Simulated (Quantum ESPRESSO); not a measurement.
### BaTiO3 (Pm-3m): zone-centre phonons

Symmetry: Pm-3m, No. 221, cubic system. Conventional cell: a = 3.938 Å, b = 3.938 Å, c = 3.938 Å, α = 90.00°, β = 90.00°, γ = 90.00°. Nearest to Ba lie 12 O at 2.78 Å. Nearest to Ti lie 6 O at 1.97 Å. O has 2 Ti at 1.97 Å and 4 Ba at 2.78 Å nearest. Farther neighbours and most contacts between anions are not listed.

```
Ba Ti O
1.0
     3.93782    0.00000    0.00000
     0.00000    3.93782    0.00000
     0.00000    0.00000    3.93782
Ba Ti O
1 1 3
Direct
  0.50000 0.50000 0.50000
  0.00000 0.00000 0.00000
  0.50000 0.00000 0.00000
  0.00000 0.50000 0.00000
  0.00000 0.00000 0.50000
```

```yaml
method: DFT LDA, scalar-relativistic, plane waves, PseudoDojo norm-conserving pseudopotentials
program: Quantum ESPRESSO 7.5
settings_of_one_run: cutoff 92 Ry, 8×8×8 k-mesh, fixed occupations, response threshold 1.00e-18, field response on, q point (0, 0, 0)
notes: These are harmonic frequencies at zero temperature: anharmonic shifts and linewidths and thermal expansion are left out. Spin-orbit coupling is left out, which can matter for the heavy elements here.
space_group_after_relaxation: Pm-3m
volume_per_atom: 12.2 Å³
gap_on_the_k_mesh: 1.81 eV
highest_optical_zone_centre_mode_no_lo_to_term: 480.2 cm⁻¹
lowest_optical_zone_centre_mode: -152.8 cm⁻¹
highest_mode_moved_by_the_lo_to_term: 680.7 cm⁻¹
mean_high_frequency_dielectric_constant: 6.65
largest_born_charge_in_size_third_of_the_trace: 7.33 e
imaginary_optical_modes_at_the_zone_centre_no_q_mesh_in_this_session: yes
```

At the LDA level the optical modes of BaTiO3 (Pm-3m) at the zone centre (no LO-TO term) run from 153i to 480 cm⁻¹, so the structure is a saddle point, with 3 modes beyond 10i cm⁻¹ there. Along the directions run, the highest mode that the macroscopic field moves lies at 681 cm⁻¹.

Measured cost of this study's runs, whether or not they are used above (LDA, BaTiO3, 5 atoms), on shared hosts:

| program | run | k-mesh | cutoff | hardware | runs | wall time |
| --- | --- | --- | --- | --- | --- | --- |
| Quantum ESPRESSO's pw.x | SCF | 4×4×4 | 92 Ry | 4 MPI ranks of Arm Neoverse V1 | 1 | 11 s |
| Quantum ESPRESSO's pw.x | cell relaxation | 6×6×6 | 110 Ry | 4 MPI ranks of Arm Neoverse V1 | 1 | 3.6 min |
| Quantum ESPRESSO's pw.x | SCF | 8×8×8 | 92 Ry | 4 MPI ranks of Arm Neoverse V1 | 5 | 42 to 78 s each |
| Quantum ESPRESSO's ph.x | phonons by linear response | 8×8×8 | 92 Ry | 4 MPI ranks of Arm Neoverse V1 | 1 | 24 min |
| Quantum ESPRESSO's dynmat.x | zone-centre modes, IR and Raman | 8×8×8 | 92 Ry | 1 thread of Arm Neoverse V1 | 4 | 0.47 to 0.48 s each |

Each time is that of one step. Some steps read the files of earlier runs, which need not all be listed here.

[Host names and launcher messages were left out of these logs when they were recorded.]

[Logs are printed without paths, hosts, clocks, repeated set-up lines and the standing remarks that a program may print on its own settings, such as how far it seeks lower states.]

[Hosts, paths, dates, database ids (printed as entryN), source tags and the programs' standing remarks are cut or masked in the printed files.]
